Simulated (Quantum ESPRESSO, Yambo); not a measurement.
SiC (Moissanite), treated twice.

```
Si C
1.0
     3.07600    0.00000    0.00000
    -1.53800    2.66389    0.00000
     0.00000    0.00000    5.04800
Si C
2 2
Cartesian
  0.0000 1.7759 0.0230
  1.5380 0.8880 2.5470
  0.0000 1.7759 1.9205
  1.5380 0.8880 4.4445
```

Geometry: measured (diffraction); atoms relaxed with PBE. The runs that relaxed it are not among those shown.

The first (Yambo, G0W0 on PBE, norm-conserving files, 3×3×4 mesh, 207 bands, screening to 231.3 eV, Godby-Needs plasmon pole) moved the gap on the mesh from 2.28 eV to 3.01 eV.

What gap does the second give (Yambo, one-shot Hartree-Fock on PBE, norm-conserving files, 3×3×4 mesh, 207 bands, static)?

9.47 eV, that is +6.45 eV from the first. Without screening, exchange opens the gap far too much.

The 3×3×4 mesh is coarse for this cell, which bears on the long-range parts of exchange and screening.

Wall times in the study that this comes from, which may hold more runs than are used here (SiC, 4 atoms, cutoff 74 Ry), all on 4 MPI ranks of Arm Neoverse V1, shared host:

| program | run | level | k-mesh | bands | screening cutoff | frequencies | wall time |
| --- | --- | --- | --- | --- | --- | --- | --- |
| Quantum ESPRESSO's pw.x | SCF | PBE | 6×6×4 | – | – | – | 4.3 s |
| Quantum ESPRESSO's pw.x | states at fixed density | PBE | 3×3×4 | 496 | – | – | 84 s |

Each time is that of one step. Some steps read the files of earlier runs, which need not all be listed here.

[Paths, hosts, dates, memory and timing lines, banners, echoed tables and standing remarks are left out of the program output.]

[Logs are printed without paths, hosts, clocks, repeated set-up lines and the standing remarks that a program may print on its own settings, such as how far it seeks lower states.]

[Runs of the session that timed out or met a known fault of the program may be left out.]

[Hosts, paths, dates, database ids (printed as entryN), source tags and the programs' standing remarks are cut or masked in the printed files.]

[This study's Quantum ESPRESSO runs used version 7.5.]
